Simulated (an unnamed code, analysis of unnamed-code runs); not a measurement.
# Charge state −1 of NV in C (Fd-3m), part 2 of 2

How does the lattice of C (Fd-3m) respond to NV at charge −1, and which states lie at the filling edge? The model is a cell of 216 host atoms with 1 site emptied and 1 N put on a site of the host.

unnamed code; plane-wave PAW DFT, PBE; relaxation and single points of a defect supercell at fixed charge in a uniform background.

So far: Starting point; Relaxation, PBE.

## 3. Levels and charges at this geometry

Level of this step: plane-wave PAW DFT, PBE; single point of a charged defect supercell on the structure relaxed with PBE (unnamed code).

This run also reports how far each state near the gap is spread, and the spin density at the nuclei.

The input, qm1_M2.point/input.yaml:

```yaml
crystal:
  checkpoint: "../qm1_M2.relax_smeared.run"
  host: checkpoint
total_charge: -1
basis:
  ecutwfc: 420
  xc_grid: 2
hamiltonian:
  xc: pbe
kpoints:
  mp_grid: { grid: [1, 1, 1] }
magnetization:
  spin_polarized: true
  initial_magnetization: 2
  spin_locking: { lock_magnetization: hard }
scf:
  occupations: { method: fermi_dirac, width: 0.01 }
  max_iter: 60
output:
  forces: true
  eigenvalues: true
  charged_corrections:
    epsilon: 5.85
    static_epsilon: 5.85
    defect_position: [0.416667, 0.416667, 0.416667]
  eigenstates: { localisation: true }
  populations: true
  efg: {}
  band_densities: [{ bands: [v1, v1] }, { bands: [c1, c1] }]
  write_density: true
  write_potential: true
  volumetric_format: npy
checkpoint:
  read: "../qm1_M2.relax_smeared.run"
  write: "../qm1_M2.point.run"
  compress: false
  write_wavefunctions: false
  write_every: 100000
```

Launch:

```
dft run input.yaml --threads 4 --pin off --max-ram 18841MiB --backend cpu --events-out ev --progress --plain --runs-dir out
```

Numbers of over 12 decimals in the logs are rounded to 6 here.

Log:

```text
[...]
Warning: the atoms were moved onto the symmetric positions of the space group found under crystal.symmetry.tolerance 1.0e-5 (fractional; [...]
Warning: checkpoint.read: the run can stay near the saved state's solution: 44 site(s) moved relative to the saved geometry (max |Δs| = 4.123e-6 fractional); [...]
crystal.checkpoint: the structure is that of <dir>, a `relax` run, at its step 7: its result, under pbe at a charge of -1 e; 215 atoms read, 0 with a starting moment; crystal.structure_sha256 for this input is
[...]
Crystal: 215 atoms, lattice volume = 1230.094 Å³
Basis set: ecut = 420 eV, 23871 PW (Γ), exchange–correlation on 144×144×144 points (8 copies of the dense FFT grid, shifted against one another)
Bands: 647, of which v1, the nominal top of the filled ones, is band 431 counted from 1 (430 counted from 0)
Symmetry: 6 space group operations
[...]
k-points: 1
[...]
Starting moments: Σ|m| = 2 μB on 215 of 215 sites; this step starts from the density that it was given
[...]
iter 1 solved again at ethr=6.45e-8 eV; its pass at ethr=3.10e-3 eV (dr2=5.56e-4 eV) is discarded
SCF iter   1: F=—  HF=-54034.301025 eV  |F-HF|=—  |Δ(HF+E_count)|=         —  Δρ=1.09e-6 (↑1.09e-6 ↓1.08e-6)  dr2=9.33e-9  dr2_m=8.51e-9  M=2.000 μB ∫|m|=2.245 μB  β_m=0.30  ethr=6.45e-8  ⟨swp⟩=14.5  Hψ=12631  notcnv=0  defer=3
eigensolver tolerance schedule: the retry pair's looser diagonalisation over-reported the residual by 59560.69 of it (diagonalisation noise at an unbounded share of the residual, at the tolerance the schedule requests for it); [...]
[...]
SCF iter   2: F=—  HF=-54034.303026 eV  |F-HF|=—  |Δ(HF+E_count)|=   2.00e-3  Δρ=7.78e-7 (↑7.69e-7 ↓7.78e-7)  dr2=5.00e-9  dr2_m=4.21e-9  M=2.000 μB ∫|m|=2.245 μB  β_m=0.64  ethr=1.08e-12  ⟨swp⟩=12.0  Hψ=8926  notcnv=0
SCF iter   3: F=-54034.303026 eV  HF=-54034.303026 eV  |F-HF|=9.46e-11  |Δ(HF+E_count)|=   7.82e-9  Δρ=2.15e-7 (↑2.15e-7 ↓1.29e-7)  dr2=5.31e-10  dr2_m=8.81e-11  M=2.000 μB ∫|m|=2.245 μB  ethr=1.00e-12  ⟨swp⟩=7.0  Hψ=5113  notcnv=0
SCF 1 converged in 3 iterations: F = -54034.303026 eV  dr2 = 5.31e-10
[...]
SCF converged after 3 iterations
Magnetization: 2.0000 μB (432.0000 up, 430.0000 down)
Absolute magnetization: 2.2454 μB (∫|ρ↑−ρ↓|, with the PAW one-centre terms)
[...]
Per-site moments (μB) at R_I (Å): [(0.000159149, 0.637091), (6.572487996619322e-6, 0.636069), (6.572487996686498e-6, 0.636069), [... 212 left out ...]
Free energy (F): -54034.303026 eV
[...]
Internal energy: -54034.303026 eV  (E = F + TS)
E sigma→0 (E₀):  -54034.303026 eV
Fermi energy:    15.599517 (↑ 16.131970, ↓ 15.274360) eV
[...]
--- Forces (eV/Å), atoms counted from 1 ---
  atom   1  C      0.00007935     0.00007935     0.00007935
  atom   2  C      0.00087938    -0.00011679    -0.00011679
  [... 36 atoms left out ...]
  atom  39  C     -0.00056434     0.00026308    -0.00033350
  atom  40  C     -0.00056434    -0.00033350     0.00026308
  [... 45 atoms left out ...]
  atom  86  C      0.00026308    -0.00056434    -0.00033350
  [... 1 atom left out ...]
  atom  88  C     -0.00033350    -0.00056434     0.00026308
  [... 13 atoms left out ...]
  atom 102  C      0.00026308    -0.00033350    -0.00056434
  atom 103  C     -0.00033350     0.00026308    -0.00056434
  [... 1 atom left out ...]
  atom 105  N      0.00078901     0.00078901     0.00078901
  atom 106  C     -0.00159876     0.00148888     0.00148888
  atom 107  C      0.00148888    -0.00159876     0.00148888
  atom 108  C      0.00148888     0.00148888    -0.00159876
  [... 107 atoms left out ...]
  max |Σ_I F_I| component: 1.40e-6 eV/Å
--- PAW observables at the nuclei: V_zz in 10²¹ V/m², potentials from the cell's mean, atoms counted from 1 ---
  [... 76 lines on atoms farther from the defect left out ...]
  atom  39  C  V_zz =    -0.914104   η = 0.4536   by run symmetry: allowed
            electrostatic potential = -419.364540 V   contact ρ = 866.282848 e/Å³   contact ρ_s (e/Å³): all electrons -0.062617, valence -0.066976
  atom  40  C  V_zz =    -0.914104   η = 0.4536   by run symmetry: allowed
[...]
atom  86  C  V_zz =    -0.914104   η = 0.4536   by run symmetry: allowed
[...]
atom  88  C  V_zz =    -0.914104   η = 0.4536   by run symmetry: allowed
[...]
atom 102  C  V_zz =    -0.914104   η = 0.4536   by run symmetry: allowed
[...]
atom 103  C  V_zz =    -0.914104   η = 0.4536   by run symmetry: allowed
[...]
atom 105  N  V_zz =   -14.239249   η = 0.0000   by run symmetry: allowed
[...]
atom 106  C  V_zz =    -2.199159   η = 0.0856   by run symmetry: allowed
[...]
atom 107  C  V_zz =    -2.199159   η = 0.0856   by run symmetry: allowed
[...]
atom 108  C  V_zz =    -2.199159   η = 0.0856   by run symmetry: allowed
[...]
--- Charged-cell corrections in eV (Makov–Payne, q = -1.000 e, ε = 5.850) ---
[...]
E_corr1          = +0.325905  (monopole, q²α_M/2εL)
[...]
--- Band table (eV) ---
[...]
--- Löwdin populations: 215 sites ---
  site symbol       q [e]    m [muB]
     0      C      3.9892     0.0003
     1      C      3.9892     0.0000
  [... 36 atoms left out ...]
    38      C      3.9788    -0.0152
    39      C      3.9788    -0.0152
  [... 45 atoms left out ...]
    85      C      3.9788    -0.0152
  [... 1 atom left out ...]
    87      C      3.9788    -0.0152
  [... 13 atoms left out ...]
   101      C      3.9788    -0.0152
   102      C      3.9788    -0.0152
  [... 1 atom left out ...]
   104      N      5.1950    -0.0012
   105      C      4.1198     0.5521
   106      C      4.1198     0.5521
   107      C      4.1198     0.5521
  [... 107 atoms left out ...]
  spilling = 0.003602 (of n_electrons = 862.000000)
--- Band densities, each state counted as filled ---
  window                                       electrons  max residual (eV)  cut levels
  bands: [v1, v1]                    1.000000 + 1.000000             6.3e-5           2
  bands: [c1, c1]                    1.000000 + 1.000000             6.3e-5           2
```

Elapsed: 79 s, on 4 threads of Arm Neoverse V2, shared host; peak memory 3.7 GiB.

From eigenstates.tsv, first k-point; energies on the run's zero. The participation number counts the atoms that a state is spread over, of 215; bands count from 0.

```
spin  band  energy (eV)  occupation  participation  largest share on  share
down   424       11.832        1.00          131.5              C177   0.02
down   425       12.132        1.00            9.5              N105   0.30
down   426       13.003        1.00          174.9              C106   0.02
down   427       13.021        1.00          207.2              C106   0.01
down   428       13.021        1.00          207.2              C107   0.01
down   429       14.353        1.00           11.1              N105   0.20
down   430       16.202        0.00            5.9              C107   0.32
down   431       16.202        0.00            5.9              C106   0.38
down   432       17.272        0.00          196.0              C166   0.01
down   433       17.272        0.00          196.0               C70   0.01
down   434       17.297        0.00          192.5                C5   0.01
  up   426       12.894        1.00          130.5              N105   0.05
  up   427       12.983        1.00          197.1              C106   0.02
  up   428       12.983        1.00          197.1              C108   0.01
  up   429       13.845        1.00           10.6              N105   0.27
  up   430       14.997        1.00            5.7              C108   0.38
  up   431       14.997        1.00            5.7              C107   0.32
  up   432       17.268        0.00          196.5               C70   0.01
  up   433       17.268        0.00          196.5              C166   0.01
  up   434       17.286        0.00          192.6                C5   0.01
  up   435       17.321        0.00          186.0              C190   0.01
  up   436       17.321        0.00          186.0              C162   0.01
```

Under PBE at the zone centre alone, the highest filled state is spin up, spread over 6 of 215 atoms, and the lowest empty one, 1.21 eV above it, is spin down, spread over 6 of 215 atoms.

Valence electrons by atom (Löwdin), nearest atoms first, with the excess over far atoms of the same element, which can also hold differences between inequivalent host sites (the log counts sites from 0):

```
atom  distance from the centre (Å)  electrons  excess
C106                          1.65      4.120   0.131
C107                          1.65      4.120   0.131
C108                          1.65      4.120   0.131
N105                          1.69      5.195       -
 C39                          2.50      3.979  -0.011
 C86                          2.50      3.979  -0.011
 C40                          2.50      3.979  -0.011
 C88                          2.50      3.979  -0.011
```

The largest moments in the atoms' spheres: C108 0.25, C106 0.25, C107 0.25, C169 0.02, C122 0.02, C59 0.02 μB.

Isotropic hyperfine couplings from the contact spin densities (Fermi contact term with core polarisation, no dipolar part), the largest:

```csv
atom,isotope,distance from the centre (Å),contact spin density (e/Å³),A (MHz)
C106,13C,1.65,1.41,117.2
C107,13C,1.65,1.41,117.2
C108,13C,1.65,1.41,117.2
C44,13C,3.90,0.176,14.6
C59,13C,3.90,0.176,14.6
C92,13C,3.90,0.176,14.6
C122,13C,3.90,0.176,14.6
C153,13C,3.90,0.176,14.6
C169,13C,3.90,0.176,14.6
C136,13C,3.91,0.166,13.8
```

Spin density in the ac plane at fractional y = 0.417, through the centre, with atoms of C within 0.45 Å of it.

Values in e/Å³, 13 rows by 16 columns, each cell a mean:
```
 0.000  0.000  0.000  0.000  0.000  0.000  0.000  0.000  0.000  0.000  0.000  0.000  0.000  0.000  0.001  0.001
 0.000  0.000  0.000  0.000  0.000  0.000  0.000  0.000  0.000  0.000  0.000  0.000  0.000  0.000  0.001  0.001
 0.002  0.002  0.001  0.000  0.000  0.000  0.000  0.000  0.000  0.000  0.000  0.001  0.001  0.001  0.000  0.000
 0.000  0.004  0.001  0.002  0.000  0.000 -0.001  0.000  0.000  0.001  0.002  0.001  0.001  0.000  0.000  0.000
 0.000  0.000  0.006  0.010  0.000  0.001  0.000  0.000  0.001  0.000  0.009  0.002  0.000  0.000  0.000  0.000
 0.000  0.000  0.001  0.000 -0.008  0.003  0.008  0.010 -0.002 -0.010  0.000  0.000  0.000  0.000  0.000  0.000
 0.000  0.000  0.000  0.000  0.008  0.062  0.033  0.047  0.046  0.001  0.001  0.000  0.000  0.000  0.000  0.000
 0.000 -0.001  0.000  0.000  0.008  0.021  0.005  0.018  0.026  0.003  0.000 -0.001 -0.001  0.000  0.000  0.000
 0.000  0.000  0.000  0.000  0.001  0.001  0.011  0.054  0.039 -0.001  0.001  0.001  0.000  0.000  0.000  0.000
 0.000  0.000  0.000  0.000  0.001  0.000  0.004  0.009 -0.003 -0.005  0.002  0.001  0.000  0.000  0.000  0.000
 0.000  0.000  0.000  0.000  0.000  0.000  0.000  0.000  0.001  0.003  0.012  0.002  0.000  0.000  0.000  0.000
 0.000  0.000  0.000  0.000  0.000  0.000 -0.001  0.000  0.000  0.001  0.001  0.003  0.002  0.000  0.000  0.000
 0.000  0.000  0.000  0.000  0.000  0.000  0.000  0.000  0.000  0.000  0.000  0.001  0.002  0.001  0.000  0.000
```
Columns run along a (10.7 Å), rows up along c (10.7 Å). Atoms in or near the plane, at fractional coordinates: C at (0.08, 0.08), C at (0.25, 0.25), C at (0.08, 0.42), C at (0.25, 0.58), C at (0.08, 0.75), C at (0.25, 0.92), C at (0.42, 0.08), C at (0.58, 0.25), C at (0.58, 0.58), C at (0.42, 0.75), C at (0.58, 0.92), C at (0.75, 0.08), C at (0.92, 0.25), C at (0.75, 0.42) and more.

Valence density in the ac plane at fractional y = 0.417, through the centre, with atoms of C within 0.45 Å of it. It is the smooth field of the valence electrons, not physical close to the nuclei.

Ten even steps from '_' (0.1 e/Å³) to '@' (1.8 e/Å³), each cell a mean:
```
::..____..--++****==::..____..--++****==::..____..--++****==
::______..--##@@@@**::______..--##@@@@**::______..--##@@@@**
::______..--##@@%%++::______..--##@@%%++::______..--##@@%%++
::::....::::--====--::::....::::--==----::::....::::--====--
--++****==::..____..--++****==::..____..--++****==::..____..
--##@@@@**::______..--##@@@@**::________--##@@@@**::______..
--##@@%%++::______..--##@@%%++::______..--##@@%%++::______..
::--====--::::....::----====--::::....::::--==----::::....::
::..____..--++****==::..____..--++****==::..____..--++****==
::________--##@@@@**::________--##@@@@++::________--##@@@@**
::______..--**@@%%++::______..--##@@%%++::______..--##@@%%++
::::....::::--====--..______..::--====--::::....::::--====--
--++****==::..____....________....____..--++****==::..____..
--##@@@@**::____________________________--##@@@@++::________
--##@@%%++::__________________________..--##@@%%++::______..
::--====--::::........______..........::----==----::::....::
::..____..--++**++--..______..::++****==::..____..--++****==
::______..--%%@@%%++..________--%%@@@@++::______..--##@@@@**
::______..--**%%%%++::______..--##%%%%++::______..--##@@%%++
::::....::::--====--::::..::::----------::::....::::--====--
--++****==::..____..--++****==::..____..--++****==::..____..
--##@@@@++::______..--##@@@@**::______..--##@@@@**::______..
--##@@%%++::______..--##@@%%++::______..--##@@%%++::______..
::--====--::::....::::--==----::::....::::--====--::::....::
```
Columns run along a (10.7 Å), rows up along c (10.7 Å). Atoms in or near the plane, at fractional coordinates: C at (0.08, 0.08), C at (0.25, 0.25), C at (0.08, 0.42), C at (0.25, 0.58), C at (0.08, 0.75), C at (0.25, 0.92), C at (0.42, 0.08), C at (0.58, 0.25), C at (0.58, 0.58), C at (0.42, 0.75), C at (0.58, 0.92), C at (0.75, 0.08), C at (0.92, 0.25), C at (0.75, 0.42) and more.

Electrostatic potential energy in the ac plane at fractional y = 0.417, through the centre, with atoms of C within 0.45 Å of it. With pseudopotentials it is smooth inside the atoms' cores, unlike the true potential.

Ten even steps from '0' (-50 eV) to '9' (17 eV), each cell a mean:
```
899998756889999875688999987568
999998300699999830069999983006
999998512799999851279999985127
899988878889998887888999888788
875688999987568899998755889999
830069999983006999998300699999
851279999985127999998512799999
887888999988788899998878889998
899998756889999875689999987568
999998400699999830069999983006
999998512799999851279999985127
899988878999999988888999888788
875688999999999999998756889999
830069999999999999998300699999
851279999999999999998512799999
887888999999999999998878889998
899998756899999975588999987568
999998300699999830069999983006
999998512799999851379999985127
899988878889998888888999888788
875688999987568899998756889999
830069999983006999998300699999
841279999985127999998512799999
887888999888788899988878889998
```
Columns run along a (10.7 Å; values clipped at the 3rd and 97th percentile), rows up along c (10.7 Å). Atoms in or near the plane, at fractional coordinates: C at (0.08, 0.08), C at (0.25, 0.25), C at (0.08, 0.42), C at (0.25, 0.58), C at (0.08, 0.75), C at (0.25, 0.92), C at (0.42, 0.08), C at (0.58, 0.25), C at (0.58, 0.58), C at (0.42, 0.75), C at (0.58, 0.92), C at (0.75, 0.08), C at (0.92, 0.25), C at (0.75, 0.42) and more.

From the caveats of place-levels on the PBE run of this state at the zone centre alone, each cut to its opening words:

- charge −1 (2 μB): its only k-point is the zone centre, where a defect's energies can be off by tenths of an eV or more
- charge −1 (2 μB): flagged: stability check not made

## 4. Outcome

| Quantity | Value |
| --- | --- |
| charge | −1 |
| total moment | 2.00 μB, locked in the input |
| energy gained in the first finished relaxation of this state as set up | 12.71 eV, from the randomly displaced start |
| largest displacement from the ideal sites | 0.15 Å |
| atoms nearest to the centre | C 1.65, C 1.65, C 1.65, N 1.69, C 2.50, C 2.50, C 2.50, C 2.50, C 2.50, C 2.50, C 2.52, C 2.52, C 2.52, C 2.53 Å |
| highest filled state at the first k-point | spin up, spread over 6 of 215 atoms |
| lowest empty state at the first k-point | 1.21 eV above it, spin down, spread over 6 of 215 atoms |
| largest contact hyperfine coupling | 117 MHz (13C, C106) |

At charge −1 the cell relaxes by 12.71 eV from its start (a figure that depends in part on that start) in its first finished relaxation; after the last one (PBE) atoms stand up to 0.15 Å from the ideal sites; at the first k-point the highest filled state is spread over 6 of 215 atoms and the lowest empty one lies 1.21 eV above it. place-levels (PBE) holds charge −1 at 2 μB. The energy fell by 12.715 eV from the randomly displaced start; against the sites as typed, N105 ends farthest off, by 0.15 Å, once the mean shift is taken out. Against a neutral run at the same places, place-levels reads the difference in charge as narrow (1.59 Å where it is widest against the cell, wide from 1.86 Å); the carrier so read can be that of either run. Keep in mind: PBE makes the gap too small and tends to spread out bound carriers.

[Logs are printed without paths, hosts, clocks, repeated set-up lines and the standing remarks that a program may print on its own settings, such as how far it seeks lower states.]

[Hosts, paths, dates, database ids (printed as entryN), source tags and the programs' standing remarks are cut or masked in the printed files.]

[A defect's name tells the site on which it was built; relaxed atoms can leave that site.]

[For some hosts the program warned that the k-mesh of the response run may be too coarse for force constants and the static dielectric constant; such warnings are not shown here.]
